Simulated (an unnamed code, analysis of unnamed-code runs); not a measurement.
# Migration in AlGaN2 (P3m1): V_Al hop (3.1 Å), charge −3

Aim: the barrier of one jump in AlGaN2 (P3m1) at charge −3: V_Al hop (3.1 Å). The model is a cell of 72 host atoms with 1 Al taken out; Al is the atom that moves.

Calculated with the unnamed code; plane-wave PAW DFT, PBEsol; nudged elastic band between two relaxed defect structures at fixed charge in a uniform background.

Most raw output is cut from this account.

**1. The structure**

The cell holds 71 atoms: 17 Al, 18 Ga and 36 N. Cell: a = 9.440 Å, b = 9.440 Å, c = 10.193 Å, α = 90.0°, β = 90.0°, γ = 120.0°. It derives from AlGaN2 (space group P3m1). Nearest the centre at fractional (0.500, 0.667, 0.500): N47 at 1.08 Å, Al41 at 1.57 Å, N67 at 2.46 Å, N44 at 2.46 Å, N39 at 2.47 Å, N15 at 2.47 Å, Ga46 at 2.69 Å, Ga42 at 2.72 Å. The cell carries charge −3.

Structure file:

```xyz
71
Lattice="9.4401 0.0000 0.0000 -4.7200 8.1753 0.0000 0.0000 0.0000 10.1926" Properties=species:S:1:pos:R:3 pbc="T T T"
Al    0.0000    0.0000    5.0939
Ga    1.5733    0.9084    2.5339
N     1.5733    0.9084    0.5736
N     0.0000    0.0000    3.1959
Al    0.0000    0.0000   10.1902
Ga    1.5733    0.9084    7.6302
N     1.5733    0.9084    5.6700
N     0.0000    0.0000    8.2923
Al   -1.5733    2.7251    5.0939
Ga    0.0000    3.6335    2.5339
N     0.0000    3.6335    0.5736
N    -1.5733    2.7251    3.1959
Al   -1.5733    2.7251   10.1902
Ga    0.0000    3.6335    7.6302
N     0.0000    3.6335    5.6700
N    -1.5733    2.7251    8.2923
Al   -3.1467    5.4502    5.0939
Ga   -1.5733    6.3586    2.5339
N    -1.5733    6.3586    0.5736
N    -3.1467    5.4502    3.1959
Al   -3.1467    5.4502   10.1902
Ga   -1.5733    6.3586    7.6302
N    -1.5733    6.3586    5.6700
N    -3.1467    5.4502    8.2923
Al    3.1467    0.0000    5.0939
Ga    4.7200    0.9084    2.5339
N     4.7200    0.9084    0.5736
N     3.1467    0.0000    3.1959
Al    3.1467    0.0000   10.1902
Ga    4.7200    0.9084    7.6302
N     4.7200    0.9084    5.6700
N     3.1467    0.0000    8.2923
Al    1.5733    2.7251    5.0939
Ga    3.1467    3.6335    2.5339
N     3.1467    3.6335    0.5736
N     1.5733    2.7251    3.1959
Al    1.5733    2.7251   10.1902
Ga    3.1467    3.6335    7.6302
N     3.1467    3.6335    5.6700
N     1.5733    2.7251    8.2923
Al    0.0000    5.4502    5.0939
Ga    1.5733    6.3586    2.5339
N     1.5733    6.3586    0.5736
N     0.0000    5.4502    3.1959
Al    0.0000    5.4502   10.1902
Ga    1.5733    6.3586    7.6302
N     1.5733    6.3586    5.6700
N     0.0000    5.4502    8.2923
Al    6.2934    0.0000    5.0939
Ga    7.8667    0.9084    2.5339
N     7.8667    0.9084    0.5736
N     6.2934    0.0000    3.1959
Al    6.2934    0.0000   10.1902
Ga    7.8667    0.9084    7.6302
N     7.8667    0.9084    5.6700
N     6.2934    0.0000    8.2923
Al    4.7200    2.7251    5.0939
Ga    6.2934    3.6335    2.5339
N     6.2934    3.6335    0.5736
N     4.7200    2.7251    3.1959
Al    4.7200    2.7251   10.1902
Ga    6.2934    3.6335    7.6302
N     6.2934    3.6335    5.6700
N     4.7200    2.7251    8.2923
Ga    4.7200    6.3586    2.5339
N     4.7200    6.3586    0.5736
N     3.1467    5.4502    3.1959
Al    3.1467    5.4502   10.1902
Ga    4.7200    6.3586    7.6302
N     4.7200    6.3586    5.6700
N     3.1467    5.4502    8.2923
```

The cell's shortest repeat is 9.4 Å.

**2. Relaxation of the start point, charge −3**

The ends come first: from an unrelaxed start the top is counted from too high an energy, and the barrier comes out too low. Small random displacements break the symmetry of the ideal sites, so that the defect can distort if it gains by it. The charge of −3 is set by the electron count, and a uniform background keeps the cell neutral.

Contents of qm3_c72k1s.start/input.yaml:

```yaml
crystal:
  lattice:
    - [9.44005648, 0.0, 0.0]
    - [-4.72002824, 8.17532872, 0.0]
    - [0.0, 0.0, 10.19263602]
  atoms:
    - { symbol: Al, position: [0.0, 0.0, 0.49976451] }
    - { symbol: Ga, position: [0.22222222, 0.11111111, 0.24860215] }
    - { symbol: "N", position: [0.22222222, 0.11111111, 0.05627952] }
    - { symbol: "N", position: [0.0, 0.0, 0.31355382] }
    - { symbol: Al, position: [0.0, 0.0, 0.99976451] }
    - { symbol: Ga, position: [0.22222222, 0.11111111, 0.74860215] }
    - { symbol: "N", position: [0.22222222, 0.11111111, 0.55627952] }
    - { symbol: "N", position: [0.0, 0.0, 0.81355382] }
    - { symbol: Al, position: [0.0, 0.33333333, 0.49976451] }
    - { symbol: Ga, position: [0.22222222, 0.44444444, 0.24860215] }
    - { symbol: "N", position: [0.22222222, 0.44444444, 0.05627952] }
    - { symbol: "N", position: [0.0, 0.33333333, 0.31355382] }
    - { symbol: Al, position: [0.0, 0.33333333, 0.99976451] }
    - { symbol: Ga, position: [0.22222222, 0.44444444, 0.74860215] }
    - { symbol: "N", position: [0.22222222, 0.44444444, 0.55627952] }
    - { symbol: "N", position: [0.0, 0.33333333, 0.81355382] }
    - { symbol: Al, position: [0.0, 0.66666667, 0.49976451] }
    - { symbol: Ga, position: [0.22222222, 0.77777778, 0.24860215] }
    - { symbol: "N", position: [0.22222222, 0.77777778, 0.05627952] }
    - { symbol: "N", position: [0.0, 0.66666667, 0.31355382] }
    - { symbol: Al, position: [0.0, 0.66666667, 0.99976451] }
    - { symbol: Ga, position: [0.22222222, 0.77777778, 0.74860215] }
    - { symbol: "N", position: [0.22222222, 0.77777778, 0.55627952] }
    - { symbol: "N", position: [0.0, 0.66666667, 0.81355382] }
    - { symbol: Al, position: [0.33333333, 0.0, 0.49976451] }
    - { symbol: Ga, position: [0.55555556, 0.11111111, 0.24860215] }
    - { symbol: "N", position: [0.55555556, 0.11111111, 0.05627952] }
    - { symbol: "N", position: [0.33333333, 0.0, 0.31355382] }
    - { symbol: Al, position: [0.33333333, 0.0, 0.99976451] }
    - { symbol: Ga, position: [0.55555556, 0.11111111, 0.74860215] }
    - { symbol: "N", position: [0.55555556, 0.11111111, 0.55627952] }
    - { symbol: "N", position: [0.33333333, 0.0, 0.81355382] }
    - { symbol: Al, position: [0.33333333, 0.33333333, 0.49976451] }
    - { symbol: Ga, position: [0.55555556, 0.44444444, 0.24860215] }
    - { symbol: "N", position: [0.55555556, 0.44444444, 0.05627952] }
    - { symbol: "N", position: [0.33333333, 0.33333333, 0.31355382] }
    - { symbol: Al, position: [0.33333333, 0.33333333, 0.99976451] }
    - { symbol: Ga, position: [0.55555556, 0.44444444, 0.74860215] }
    - { symbol: "N", position: [0.55555556, 0.44444444, 0.55627952] }
    - { symbol: "N", position: [0.33333333, 0.33333333, 0.81355382] }
    - { symbol: Al, position: [0.33333333, 0.66666667, 0.49976451] }
    - { symbol: Ga, position: [0.55555556, 0.77777778, 0.24860215] }
    - { symbol: "N", position: [0.55555556, 0.77777778, 0.05627952] }
    - { symbol: "N", position: [0.33333333, 0.66666667, 0.31355382] }
    - { symbol: Al, position: [0.33333333, 0.66666667, 0.99976451] }
    - { symbol: Ga, position: [0.55555556, 0.77777778, 0.74860215] }
    - { symbol: "N", position: [0.55555556, 0.77777778, 0.55627952] }
    - { symbol: "N", position: [0.33333333, 0.66666667, 0.81355382] }
    - { symbol: Al, position: [0.66666667, 0.0, 0.49976451] }
    - { symbol: Ga, position: [0.88888889, 0.11111111, 0.24860215] }
    - { symbol: "N", position: [0.88888889, 0.11111111, 0.05627952] }
    - { symbol: "N", position: [0.66666667, 0.0, 0.31355382] }
    - { symbol: Al, position: [0.66666667, 0.0, 0.99976451] }
    - { symbol: Ga, position: [0.88888889, 0.11111111, 0.74860215] }
    - { symbol: "N", position: [0.88888889, 0.11111111, 0.55627952] }
    - { symbol: "N", position: [0.66666667, 0.0, 0.81355382] }
    - { symbol: Al, position: [0.66666667, 0.33333333, 0.49976451] }
    - { symbol: Ga, position: [0.88888889, 0.44444444, 0.24860215] }
    - { symbol: "N", position: [0.88888889, 0.44444444, 0.05627952] }
    - { symbol: "N", position: [0.66666667, 0.33333333, 0.31355382] }
    - { symbol: Al, position: [0.66666667, 0.33333333, 0.99976451] }
    - { symbol: Ga, position: [0.88888889, 0.44444444, 0.74860215] }
    - { symbol: "N", position: [0.88888889, 0.44444444, 0.55627952] }
    - { symbol: "N", position: [0.66666667, 0.33333333, 0.81355382] }
    - { symbol: Ga, position: [0.88888889, 0.77777778, 0.24860215] }
    - { symbol: "N", position: [0.88888889, 0.77777778, 0.05627952] }
    - { symbol: "N", position: [0.66666667, 0.66666667, 0.31355382] }
    - { symbol: Al, position: [0.66666667, 0.66666667, 0.99976451] }
    - { symbol: Ga, position: [0.88888889, 0.77777778, 0.74860215] }
    - { symbol: "N", position: [0.88888889, 0.77777778, 0.55627952] }
    - { symbol: "N", position: [0.66666667, 0.66666667, 0.81355382] }
total_charge: -3
basis:
  ecutwfc: 420
  xc_grid: 2
hamiltonian:
  xc: pbesol
kpoints:
  mp_grid: { grid: [1, 1, 1], shift: [0.25, 0.25, 0.25] }
scf:
  occupations: { method: fixed }
  max_iter: 120
output:
  forces: true
relax:
  f_tol: 0.02
  max_steps: 70
  random_displacement: { amplitude: 0.03, seed: 5964 }
```

On the command line:

```bash
$ dft run input.yaml --threads 4 --pin off --max-ram 14131MiB --backend cpu --events-out ev --progress --plain --runs-dir out
```

Elapsed: 61 s, on 4 threads of Arm Neoverse V1, shared host; peak memory 1.4 GiB; 3.9 min of CPU time.

Step by step:

| step | energy less that of the first step (eV) | largest force component (eV/Å) |
| --- | --- | --- |
| 1 | 0.0000 | 2.8083 |
| 2 | -1.7090 | 1.3342 |
| 3 | -2.2554 | 0.3440 |
| 4 | -2.3080 | 0.0969 |
| 5 | -2.3081 | 0.0618 |
| 6 | -2.3113 | 0.0121 |

The atoms that moved most (Å, from the sites as typed, ahead of the random displacement, the mean shift of all atoms taken out):

```csv
atom,dx,dy,dz,length
N67,-0.003,0.002,-0.243,0.243
N39,0.002,-0.183,0.064,0.194
N70,0.158,0.088,0.063,0.191
N47,-0.144,0.083,0.062,0.178
Al68,0.001,0.000,0.074,0.074
Ga38,-0.002,0.030,-0.055,0.063
Ga69,-0.026,-0.012,-0.055,0.061
Ga46,0.019,-0.011,-0.054,0.058
```

Neighbours of Al41 at the end:

```
atom  distance (Å)
 N47         1.804
 N23         1.909
 N44         1.919
 N15         1.924
Ga46         3.041
Al49         3.072
Ga22         3.090
Ga42         3.104
Ga14         3.105
Al33         3.139
Al25         3.152
Ga10         3.153
Ga18         3.159
```

This step gave:

| Quantity | Value |
| --- | --- |
| free energy | -89958.7255 eV |
| r.m.s. move of the farther half of the atoms | 0.02389 Å |
| largest move from the ideal geometry of this structure, a common shift of the far atoms taken out | 0.2442 Å |

The relaxation gained 2.311 eV and ended with a largest force component of 0.012 eV/Å.

**3. Relaxation of the end point, charge −3**

The end point is relaxed in the same cell and settings, so that the two energies compare. Atoms more than 3.2 Å from the middle of the hop start where the first relaxation left them, the nearer ones on or close to their ideal places, with small random displacements.

Contents of qm3_c72k1s.end/input.yaml:

```yaml
crystal:
  lattice:
    - [9.44005648, 0.0, 0.0]
    - [-4.72002824, 8.17532872, 0.0]
    - [0.0, 0.0, 10.19263602]
  atoms:
    - { symbol: Al, position: [-0.00315052, -0.00554773, 0.50153038] }
    - { symbol: Ga, position: [0.22186949, 0.11143069, 0.24994087] }
    - { symbol: "N", position: [0.2226685, 0.11062318, 0.05696051] }
    - { symbol: "N", position: [0.00046314, 0.00094995, 0.31325102] }
    - { symbol: Al, position: [0.00034727, -0.00071648, 0.99892841] }
    - { symbol: Ga, position: [0.2214323, 0.11203033, 0.74512536] }
    - { symbol: "N", position: [0.22126942, 0.11186502, 0.55447321] }
    - { symbol: "N", position: [0.00034245, 0.00162246, 0.81471147] }
    - { symbol: Al, position: [0.00018382, 0.33312691, 0.50027795] }
    - { symbol: Ga, position: [0.22328538, 0.44512979, 0.2496842] }
    - { symbol: "N", position: [0.22228812, 0.44409725, 0.05692789] }
    - { symbol: "N", position: [-7.319e-05, 0.33331451, 0.31323647] }
    - { symbol: Al, position: [0.00015141, 0.33315892, 0.99918781] }
    - { symbol: Ga, position: [0.22309924, 0.44511249, 0.74780263] }
    - { symbol: "N", position: [0.22222222, 0.44444444, 0.55627952] }
    - { symbol: "N", position: [-7.288e-05, 0.33343129, 0.81358622] }
    - { symbol: Al, position: [-0.00308177, 0.66866731, 0.50158308] }
    - { symbol: Ga, position: [0.22190536, 0.77751009, 0.25001581] }
    - { symbol: "N", position: [0.22274924, 0.77800262, 0.05699063] }
    - { symbol: "N", position: [0.00051828, 0.66637074, 0.31345475] }
    - { symbol: Al, position: [0.00047307, 0.66734973, 0.99888945] }
    - { symbol: Ga, position: [0.22135857, 0.77661433, 0.74509266] }
    - { symbol: "N", position: [0.22131002, 0.77531151, 0.55434436] }
    - { symbol: "N", position: [0.00034923, 0.66576723, 0.81469178] }
    - { symbol: Al, position: [0.33329495, -2.508e-05, 0.50204941] }
    - { symbol: Ga, position: [0.55580208, 0.1114493, 0.25005817] }
    - { symbol: "N", position: [0.55524567, 0.11054253, 0.05699999] }
    - { symbol: "N", position: [0.33315512, 0.00011532, 0.31403956] }
    - { symbol: Al, position: [0.33338778, -5.23e-05, 0.99852407] }
    - { symbol: Ga, position: [0.55671785, 0.11212124, 0.7451124] }
    - { symbol: "N", position: [0.55791933, 0.11193034, 0.55433215] }
    - { symbol: "N", position: [0.33315942, 0.00017631, 0.81244111] }
    - { symbol: Al, position: [0.33333333, 0.33333333, 0.49976451] }
    - { symbol: Ga, position: [0.55688529, 0.44729022, 0.25219934] }
    - { symbol: "N", position: [0.55352996, 0.43934553, 0.05527168] }
    - { symbol: "N", position: [0.33228691, 0.3327837, 0.31328869] }
    - { symbol: Al, position: [0.33411354, 0.33302211, 0.99897197] }
    - { symbol: Ga, position: [0.55717436, 0.448122, 0.7432744] }
    - { symbol: "N", position: [0.55555556, 0.44444444, 0.55627952] }
    - { symbol: "N", position: [0.33186305, 0.33311909, 0.81475938] }
    - { symbol: Al, position: [0.666667, 0.666667, 0.499632] }
    - { symbol: Ga, position: [0.55555556, 0.77777778, 0.24860215] }
    - { symbol: "N", position: [0.55346588, 0.77984492, 0.05534024] }
    - { symbol: "N", position: [0.33333333, 0.66666667, 0.31355382] }
    - { symbol: Al, position: [0.33405043, 0.66751776, 0.99898643] }
    - { symbol: Ga, position: [0.55555556, 0.77777778, 0.74860215] }
    - { symbol: "N", position: [0.55555556, 0.77777778, 0.55627952] }
    - { symbol: "N", position: [0.33172528, 0.66600986, 0.81478008] }
    - { symbol: Al, position: [0.66666667, 0.0, 0.49976451] }
    - { symbol: Ga, position: [0.88814788, 0.1099474, 0.24967646] }
    - { symbol: "N", position: [0.88917896, 0.11098736, 0.05690968] }
    - { symbol: "N", position: [0.66680726, 0.00110247, 0.31355014] }
    - { symbol: Al, position: [0.665828, -0.00068821, 0.99897926] }
    - { symbol: Ga, position: [0.88813426, 0.11018429, 0.74775592] }
    - { symbol: "N", position: [0.88958442, 0.1119959, 0.55606301] }
    - { symbol: "N", position: [0.6673749, 0.00171051, 0.81476263] }
    - { symbol: Al, position: [0.66462197, 0.33634452, 0.50161848] }
    - { symbol: Ga, position: [0.88831282, 0.44499358, 0.24971987] }
    - { symbol: "N", position: [0.88932686, 0.44395709, 0.05696072] }
    - { symbol: "N", position: [0.66695299, 0.332807, 0.31348524] }
    - { symbol: Al, position: [0.66597302, 0.33291624, 0.99894776] }
    - { symbol: Ga, position: [0.88829278, 0.44499512, 0.74774556] }
    - { symbol: "N", position: [0.88987115, 0.4433872, 0.55604385] }
    - { symbol: "N", position: [0.66755489, 0.33304978, 0.81471175] }
    - { symbol: Ga, position: [0.88607995, 0.77640679, 0.25200305] }
    - { symbol: "N", position: [0.89403028, 0.77981948, 0.05515036] }
    - { symbol: "N", position: [0.66666667, 0.66666667, 0.31355382] }
    - { symbol: Al, position: [0.66679458, 0.66656077, 1.0071013] }
    - { symbol: Ga, position: [0.88548767, 0.77629119, 0.74330837] }
    - { symbol: "N", position: [0.91100573, 0.78850322, 0.56253704] }
    - { symbol: "N", position: [0.66650364, 0.66693537, 0.81906328] }
total_charge: -3
basis:
  ecutwfc: 420
  xc_grid: 2
hamiltonian:
  xc: pbesol
kpoints:
  mp_grid: { grid: [1, 1, 1], shift: [0.25, 0.25, 0.25] }
scf:
  occupations: { method: fixed }
  max_iter: 120
output:
  forces: true
relax:
  f_tol: 0.02
  max_steps: 70
  random_displacement: { amplitude: 0.01, seed: 5964 }
```

It took 62 s on 4 threads; peak memory 1.4 GiB.

Step by step:

```
step  energy less that of the first step (eV)  largest force component (eV/Å)
   1                                   0.0000                          3.7084
   2                                  -1.8729                          1.7019
   3                                  -2.0611                          3.0523
   4                                  -2.4801                          0.1014
   5                                  -2.4844                          0.0290
   6                                  -2.4846                          0.0066
```

The atoms that moved most (Å, from the sites as typed, ahead of the random displacement):

| atom | dx | dy | dz | length |
| --- | --- | --- | --- | --- |
| N44 | -0.002 | 0.003 | -0.237 | 0.237 |
| N70 | -0.154 | -0.105 | -0.082 | 0.204 |
| N23 | -0.147 | 0.105 | 0.083 | 0.199 |
| N47 | 0.160 | 0.090 | 0.064 | 0.194 |
| N15 | 0.003 | -0.181 | 0.065 | 0.192 |
| Al68 | 0.000 | 0.008 | -0.082 | 0.083 |
| Al45 | -0.001 | -0.006 | 0.082 | 0.082 |
| Al17 | 0.081 | 0.004 | 0.002 | 0.081 |

Neighbours of Al41 at the end:

```
atom  distance (Å)
 N47         1.800
 N70         1.912
 N67         1.918
 N39         1.924
Ga46         3.045
Al49         3.077
Ga69         3.087
Ga38         3.105
Ga42         3.108
Al33         3.137
 Al1         3.152
Ga34         3.152
Ga65         3.155
```

Numbers from this step:

- free energy: -89958.7256 eV
- r.m.s. move of the farther half of the atoms: 0.02388 Å
- largest move from the ideal geometry of this structure, a common shift of the far atoms taken out: 0.2412 Å

The relaxation gained 2.485 eV and ended with a largest force component of 0.0066 eV/Å. The end lies within 1 meV of the start.

(Continued in part 2 of 2.)

[Logs are printed without paths, hosts, clocks, repeated set-up lines and the standing remarks that a program may print on its own settings, such as how far it seeks lower states.]

[Hosts, paths, dates, database ids (printed as entryN), source tags and the programs' standing remarks are cut or masked in the printed files.]
